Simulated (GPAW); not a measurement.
# Cost against accuracy in the optics of TePb

How far do the settings move the optical read-outs of TePb?

Program: GPAW 26.7.0. Level of theory: DFT, LDA, plane-wave PAW (GPAW data sets), scalar-relativistic, RPA, optical limit. Results are calculated unless marked as measured.

Report form: the programs' logs are mostly left out.

### Step 1. Set-up

Symmetry: Fm-3m, No. 225, cubic system. Conventional cell: a = 6.462 Å, b = 6.462 Å, c = 6.462 Å, α = 90.00°, β = 90.00°, γ = 90.00°. Nearest to Pb lie 6 Te at 3.23 Å. Nearest to Te lie 6 Pb at 3.23 Å. Farther neighbours and most contacts between anions are not listed.

### Step 2. Ground state

The self-consistent density comes first; it also tells whether there is a gap, which decides the occupations and the need for a Drude term.

This step: DFT, LDA, plane-wave PAW (GPAW data sets), scalar-relativistic, ground state (GPAW 26.7.0).

Input file gs.py:

```python
from ase import Atoms
from ase.dft.bandgap import bandgap
from gpaw import GPAW, PW, FermiDirac

atoms = Atoms(['Pb', 'Te'],
              cell=[[0.000000000000, 3.231000000000, 3.231000000000],
                    [3.231000000000, 0.000000000000, 3.231000000000],
                    [3.231000000000, 3.231000000000, 0.000000000000]],
              scaled_positions=[[0.000000000000, 0.000000000000, 0.000000000000],
                                [0.500000000000, 0.500000000000, 0.500000000000]],
              pbc=[True, True, True])
atoms.calc = GPAW(mode=PW(400), xc='LDA', kpts={'size': (6, 6, 6), 'gamma': True},
                  occupations=FermiDirac(0.05), maxiter=150, txt='gs.txt')
print('energy (eV)', atoms.get_potential_energy())
print('Fermi level (eV)', atoms.calc.get_fermi_level())
print('valence electrons', atoms.calc.get_number_of_electrons())
print('gap (eV)', bandgap(atoms.calc, output=None)[0])
print('direct gap (eV)', bandgap(atoms.calc, direct=True, output=None)[0])
atoms.calc.write('gs.gpw')
```

Command:

```console
$ OMP_NUM_THREADS=1 python gs.py
```

Elapsed: 5.6 s, on 1 thread of Arm Neoverse V2, shared host; peak memory 0.14 GiB.

This step gave:

* energy: -8.994 eV
* Fermi energy: 5.645 eV
* gap on the k-mesh: 0.6165 eV
* direct gap on the mesh: 0.6165 eV
* electrons: 20

There is a gap, 0.62 eV on this mesh (points off the mesh can give less), so no carriers' term is needed.

### Step 3. Bands for the response

The response needs many more empty bands than the density does.

This step: DFT, LDA, plane-wave PAW (GPAW data sets), scalar-relativistic, bands at fixed density (GPAW 26.7.0).

Input file nscf.py:

```python
from ase.dft.bandgap import bandgap
from gpaw import GPAW, FermiDirac

calc = GPAW('gs.gpw').fixed_density(kpts={'size': (16, 16, 16), 'gamma': True}, nbands=49, convergence={'bands': 43},
                                    occupations=FermiDirac(0.001), txt='nscf.txt')
print('gap (eV)', bandgap(calc, output=None)[0])
print('direct gap (eV)', bandgap(calc, direct=True, output=None)[0])
print('top band over the Fermi level (eV)', min(calc.get_eigenvalues(kpt=k)[42] for k in range(len(calc.get_ibz_k_points()))) - calc.get_fermi_level())
calc.write('full.gpw', mode='all')
```

Command:

```console
$ OMP_NUM_THREADS=1 python nscf.py
```

The job ended after 3.9 min (1 thread; peak memory 0.32 GiB).

### Step 4. Dielectric function, RPA

Local fields let the induced charge screen the field inside the cell, which as a rule lowers ε, most along directions where the density is uneven.

This step: DFT, LDA, plane-wave PAW (GPAW data sets), scalar-relativistic, RPA, optical limit (GPAW 26.7.0).

Input file df.py:

```python
from gpaw.response.df import DielectricFunction

df = DielectricFunction('full.gpw', frequencies={'type': 'nonlinear', 'domega0': 0.03, 'omega2': 8},
                        ecut=50,
                        eta=0.1,
                        nbands=43,
                        txt='df.txt')
for direction in ['x']:
    df.get_dielectric_function(xc='RPA', direction=direction, filename=f'df_{direction}.csv')
```

Command:

```console
$ OMP_NUM_THREADS=1 python df.py
```

Elapsed: 29 s, on 1 thread; peak memory 0.31 GiB.

Numbers from this step:

* electronic dielectric constant ε∞, mean over x, y and z (by symmetry where fewer were run): 30.09
* centre of weight of the strongest loss peak in the window: 14.23 eV

Sum at mesh points, not converged in k; values under the direct gap are tails of Lorentzian lines. Im ε, E ∥ x against photon energy; read off at these points:

```tsv
photon energy (eV)	Im ε, E ∥ x
0.0	0
1.0	7.38
1.8	75.9
2.0	57.6
3.0	11.7
4.0	3.19
5.0	1.79
6.0	2.90
7.0	3.64
8.0	1.93
9.0	1.38
10.0	1.24
11.0	1.03
12.0	0.639
13.0	0.561
14.0	0.470
15.0	0.298
16.0	0.346
17.0	0.328
18.0	0.517
19.0	0.431
20.0	0.404
21.0	0.373
22.0	0.327
23.0	0.238
24.0	0.220
```

The Im ε, E ∥ x has its highest peak at 1.77 eV. 

### Step 5. Scissors of 0.5 eV

The gap is opened by hand; the transitions move up and the static response falls.

Changes to df.py since step 4:

```diff
@@ -6,2 +6,3 @@
                         nbands=43,
+                        eshift=0.5,
                         txt='df.txt')
```

Command:

```console
$ OMP_NUM_THREADS=1 python df.py
```

It took 28 s on 1 thread; peak memory 0.31 GiB.

Read-outs, printed or worked out from the files:

```
electronic dielectric constant ε∞, mean over x, y and z (by symmetry where fewer were run) : 24.25
centre of weight of the strongest loss peak in the window                                  : 15.15 eV
```

The runs together. The Im ε by photon energy; read off at these points:

```tsv
photon energy (eV)	base run	scissors of 0.5 eV
0.00	0	0
0.50	1.21	0.454
1.00	7.38	1.45
1.50	40.4	7.51
1.77	75.9	16.2
2.00	57.6	40.7
2.28	38.9	76.4
2.50	28.5	58.1
3.00	11.7	28.6
3.50	6.74	11.8
4.00	3.19	6.82
4.50	2.38	3.24
5.00	1.79	2.42
5.50	2.23	1.82
6.00	2.90	2.26
6.50	3.39	2.94
7.00	3.64	3.42
7.50	2.89	3.67
8.00	1.93	2.92
8.50	1.62	1.94
9.00	1.38	1.63
9.50	1.19	1.39
10.00	1.24	1.20
10.50	1.11	1.25
11.00	1.03	1.13
11.50	0.781	1.04
12.00	0.639	0.795
12.50	0.667	0.644
13.00	0.561	0.677
13.50	0.490	0.567
14.00	0.470	0.495
14.50	0.328	0.484
15.00	0.298	0.334
15.50	0.294	0.303
16.00	0.346	0.299
16.50	0.333	0.352
17.00	0.328	0.339
17.50	0.372	0.332
18.00	0.517	0.382
18.50	0.494	0.528
19.00	0.431	0.497
19.50	0.393	0.434
20.00	0.404	0.397
20.50	0.417	0.408
21.00	0.373	0.421
21.50	0.327	0.376
22.00	0.327	0.332
22.50	0.276	0.330
23.00	0.238	0.279
23.50	0.221	0.239
24.00	0.220	0.223
24.50	0.237	0.223
```

ε∞ goes from 30.1 to 24.2 and the centre of weight of the strongest loss peak goes from 14.2 to 15.2 eV, at about the same cost with the bands' step included (this step alone took 28 s, against 29 s).

The Im ε (base run) has its highest peak at 1.77 eV. 

### Step 6. Fewer bands

Transitions reach only as high as the empty bands summed, and the bands left out also lower the static response.

Changes to df.py since step 5:

```diff
@@ -5,4 +5,3 @@
                         eta=0.1,
-                        nbands=43,
-                        eshift=0.5,
+                        nbands=21,
                         txt='df.txt')
```

Command:

```console
$ OMP_NUM_THREADS=1 python df.py
```

The job ended after 14 s (1 thread; peak memory 0.3 GiB).

Numbers from this step:

| Item | Value |
| --- | --- |
| electronic dielectric constant ε∞, mean over x, y and z (by symmetry where fewer were run) | 29.98 |

The runs together. Im ε against photon energy; read off at these points:

```tsv
photon energy (eV)	base run	fewer bands
0.0	0	0
1.0	7.38	7.34
1.8	75.9	75.5
2.0	57.6	57.5
3.0	11.7	11.8
4.0	3.19	3.21
5.0	1.79	1.79
6.0	2.90	2.84
7.0	3.64	3.62
8.0	1.93	1.98
9.0	1.38	1.41
10.0	1.24	1.29
11.0	1.03	1.11
12.0	0.639	-
13.0	0.561	-
14.0	0.470	-
15.0	0.298	-
16.0	0.346	-
17.0	0.328	-
18.0	0.517	-
19.0	0.431	-
20.0	0.404	-
21.0	0.373	-
22.0	0.327	-
23.0	0.238	-
24.0	0.220	-
```

ε∞ goes from 30.1 to 30.0, at about the same cost with the bands' step included (this step alone took 14 s, against 29 s).

The Im ε (base run) has its highest peak at 1.77 eV. 

### Step 7. One more variant

In this try the input is made faulty on purpose, to show what that does.

Changes to df.py since step 6:

```diff
@@ -5,3 +5,3 @@
                         eta=0.1,
-                        nbands=21,
+                        nbands=11,
                         txt='df.txt')
```

Command:

```console
$ OMP_NUM_THREADS=1 python df.py
```

It took 7.1 s on 1 thread; peak memory 0.28 GiB.

The run finished. A setting was moved off its sound value on purpose, so it serves as a test and not as the result.

The fault put into the input: too few bands in the response.

The base run's input doesn't have this fault.

ε∞ goes from 30.1 to 23.4 and the centre of weight of the strongest loss peak goes from 14.2 to 11.1 eV, at about the same cost with the bands' step included (this step alone took 7.1 s, against 29 s).

The runs together. Table of Im ε by photon energy; read off at these points:

```tsv
photon energy (eV)	sound run	this run
0.0	0	0
1.0	7.38	6.26
1.8	75.9	66.2
2.0	57.6	53.0
3.0	11.7	6.95
4.0	3.19	1.51
5.0	1.79	0.701
6.0	2.90	1.58
7.0	3.64	0.160
8.0	1.93	0.0771
9.0	1.38	0.223
10.0	1.24	0.384
11.0	1.03	0.202
12.0	0.639	0.0590
13.0	0.561	0.0753
14.0	0.470	0.0485
15.0	0.298	0.0123
16.0	0.346	0.00915
17.0	0.328	0.0143
18.0	0.517	0.223
19.0	0.431	0.186
20.0	0.404	0.0900
21.0	0.373	-
22.0	0.327	-
23.0	0.238	-
24.0	0.220	-
```

### Step 8. Tetrahedron sum

Tetrahedron integration interpolates energies linearly between mesh points.

Changes to df.py since step 7:

```diff
@@ -5,3 +5,4 @@
                         eta=0.1,
-                        nbands=11,
+                        nbands=43,
+                        integrationmode='tetrahedron integration',
                         txt='df.txt')
```

Command:

```console
$ OMP_NUM_THREADS=1 python df.py
```

Wall time 34 s (1 thread); peak memory 0.32 GiB.

Read-outs, printed or worked out from the files:

```
electronic dielectric constant ε∞, mean over x, y and z (by symmetry where fewer were run) : 28.39
centre of weight of the strongest loss peak in the window                                  : 14.51 eV
```

The tetrahedron sum gives smoother curves; where it departs from the point sum, at least one of the two isn't converged on this mesh.

The runs together. Im ε against photon energy; read off at these points:

```tsv
photon energy (eV)	base run	tetrahedron sum
0.00	0	0
0.50	1.21	0.832
1.00	7.38	4.14
1.50	40.4	24.4
1.77	75.9	53.0
2.00	57.6	67.5
2.50	28.5	37.2
3.00	11.7	17.5
3.50	6.74	8.58
4.00	3.19	4.78
4.50	2.38	3.04
5.00	1.79	2.24
5.50	2.23	2.49
6.00	2.90	2.92
6.50	3.39	3.28
7.00	3.64	3.56
7.50	2.89	2.89
8.00	1.93	2.09
8.50	1.62	1.67
9.00	1.38	1.39
9.50	1.19	1.29
10.00	1.24	1.29
10.50	1.11	1.13
11.00	1.03	0.967
11.50	0.781	0.803
12.00	0.639	0.706
12.50	0.667	0.631
13.00	0.561	0.565
13.50	0.490	0.496
14.00	0.470	0.430
14.50	0.328	0.328
15.00	0.298	0.305
15.50	0.294	0.309
16.00	0.346	0.360
16.50	0.333	0.327
17.00	0.328	0.344
17.50	0.372	0.376
18.00	0.517	0.479
18.50	0.494	0.502
19.00	0.431	0.438
19.50	0.393	0.408
20.00	0.404	0.404
20.50	0.417	0.425
21.00	0.373	0.376
21.50	0.327	0.338
22.00	0.327	0.325
22.50	0.276	0.271
23.00	0.238	0.237
23.50	0.221	0.218
24.00	0.220	0.225
24.50	0.237	0.233
```

ε∞ goes from 30.1 to 28.4 and the centre of weight of the strongest loss peak goes from 14.2 to 14.5 eV, at about the same cost with the bands' step included (this step alone took 34 s, against 29 s).

### Step 9. Local-field cutoff, 20 eV

The size of the dielectric matrix is changed.

Input file df.py:

```python
from gpaw.response.df import DielectricFunction

df = DielectricFunction('full.gpw', frequencies={'type': 'nonlinear', 'domega0': 0.03, 'omega2': 8},
                        ecut=20,
                        eta=0.1,
                        nbands=43,
                        txt='df.txt')
for direction in ['x']:
    df.get_dielectric_function(xc='RPA', direction=direction, filename=f'df_{direction}.csv')
```

Command:

```console
$ OMP_NUM_THREADS=1 python df.py
```

Run time: 28 s. Hardware: 1 thread; peak memory 0.25 GiB.

This step gave:

```
electronic dielectric constant ε∞, mean over x, y and z (by symmetry where fewer were run) : 31.33
centre of weight of the strongest loss peak in the window                                  : 14.21 eV
```

The local-field cutoff is low, so local fields may not be converged.

The runs together. Im ε against photon energy; read off at these points:

```tsv
photon energy (eV)	base run	local-field cutoff, 20 eV
0.00	0	0
0.50	1.21	1.30
1.00	7.38	8.05
1.50	40.4	45.3
1.73	75.2	82.1
1.77	75.9	81.8
2.00	57.6	58.1
2.50	28.5	26.7
3.00	11.7	11.0
3.50	6.74	6.35
4.00	3.19	2.98
4.50	2.38	2.23
5.00	1.79	1.70
5.50	2.23	2.22
6.00	2.90	2.92
6.50	3.39	3.40
7.00	3.64	3.63
7.50	2.89	2.87
8.00	1.93	1.90
8.50	1.62	1.59
9.00	1.38	1.37
9.50	1.19	1.22
10.00	1.24	1.26
10.50	1.11	1.13
11.00	1.03	1.05
11.50	0.781	0.790
12.00	0.639	0.653
12.50	0.667	0.696
13.00	0.561	0.578
13.50	0.490	0.506
14.00	0.470	0.483
14.50	0.328	0.343
15.00	0.298	0.310
15.50	0.294	0.320
16.00	0.346	0.384
16.50	0.333	0.350
17.00	0.328	0.342
17.50	0.372	0.389
18.00	0.517	0.544
18.50	0.494	0.514
19.00	0.431	0.443
19.50	0.393	0.405
20.00	0.404	0.419
20.50	0.417	0.435
21.00	0.373	0.380
21.50	0.327	0.335
22.00	0.327	0.332
22.50	0.276	0.279
23.00	0.238	0.242
23.50	0.221	0.228
24.00	0.220	0.229
24.50	0.237	0.244
```

ε∞ goes from 30.1 to 31.3 and the centre of weight of the strongest loss peak stays at 14.2 eV, at about the same cost with the bands' step included (this step alone took 28 s, against 29 s).

### Step 10. Cost and result

Missteps, static runs and runs along another axis are left out of this table.

Times include the step that made the bands; memory is that of the last step alone.

Times are for 1 thread of Arm Neoverse V2, shared host. Results by setting:

```tsv
no.	run	electronic dielectric constant ε∞, mean over x, y and z (by symmetry where fewer were run)	time	memory (GiB)
1	dielectric function, RPA	30.09	4.4 min	0.31
2	scissors of 0.5 eV	24.25	4.4 min	0.31
3	fewer bands	29.98	4.1 min	0.3
4	tetrahedron sum	28.39	4.5 min	0.32
5	local-field cutoff, 20 eV	31.33	4.4 min	0.25
```

### Step 11. Results

* electronic dielectric constant ε∞, mean over x, y and z (by symmetry where fewer were run) (RPA): 30.1
* centre of weight of the strongest loss peak in the window, first axis: 14.2 eV

What this shows: ε∞, missteps apart, moves most in “scissors of 0.5 eV” (-19 %), “tetrahedron sum” (-6 %) and “local-field cutoff, 20 eV” (+4 %). It changes by under 1 % in “fewer bands”. On the mesh the gap is 0.62 eV and the least direct gap 0.62 eV. Across the runs of step 10 the electronic dielectric constant ε∞, mean over x, y and z (by symmetry where fewer were run) runs from 24.2 (scissors of 0.5 eV) to 31.3 (local-field cutoff, 20 eV). Excitons and phonon-assisted transitions are missing; LDA gaps are as a rule too small, which pulls the onset down and ε∞ up, while the missing spin-orbit coupling works the other way with such heavy atoms. Spin-orbit coupling is left out although heavy atoms are present. In the base run the sum runs over mesh points 0.11 Å⁻¹ apart with no interpolation, so peaks are partly noise of the mesh; over so small a direct gap single mesh points weigh heavily, so ε∞, n and their changes from run to run can be far off.

[Machine, clock and banner lines and Python warnings are left out of the logs.]

[Logs are printed without paths, hosts, clocks, repeated set-up lines and the standing remarks that a program may print on its own settings, such as how far it seeks lower states.]

[Hosts, paths, dates, database ids (printed as entryN), source tags and the programs' standing remarks are cut or masked in the printed files.]
